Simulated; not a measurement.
# Direct or indirect: AgI (F-43m)

```xyz
2
Lattice="0.0000 3.2365 3.2365 3.2365 0.0000 3.2365 3.2365 3.2365 0.0000" Properties=species:S:1:pos:R:3 pbc="T T T"
I     4.8548    4.8548    4.8548
Ag    0.0000    0.0000    0.0000
```

Method: PBE, independent particles, without spin-orbit coupling, line width 0.15 eV (Gaussian). The band structure gives a fundamental gap of 1.34 eV. The spectrum of vertical transitions near the edge:

| E (eV) | Im ε, E ∥ xyz |
| --- | --- |
| 0.84 | 0.00 |
| 0.96 | 0.00 |
| 1.08 | 0.00 |
| 1.20 | 0.04 |
| 1.32 | 0.21 |
| 1.44 | 0.52 |
| 1.56 | 0.78 |
| 1.68 | 0.93 |
| 1.80 | 1.02 |
| 1.92 | 1.09 |
| 2.04 | 1.15 |
| 2.16 | 1.21 |
| 2.28 | 1.27 |
| 2.40 | 1.34 |
| 2.52 | 1.41 |
| 2.64 | 1.50 |

Is the gap direct or indirect, and about where do vertical transitions set in?

Direct: the band path has its least direct gap at the fundamental one, 1.34 eV, and the curves rise from there. Lines are broadened by 0.15 eV, which spreads the edge.

Run times and hardware (PBE, AgI, 2 atoms, k-mesh 6×6×6, cutoff 420 eV), all on 4 threads of Intel Xeon Platinum 8559C (Emerald Rapids), shared host:

| run | dense mesh | wall time |
| --- | --- | --- |
| SCF and bands | – | 1.3 s |
| SCF and optical response | 8×8×8 | 8.6 s |

[Logs are printed without paths, hosts, clocks, repeated set-up lines and the standing remarks that a program may print on its own settings, such as how far it seeks lower states.]
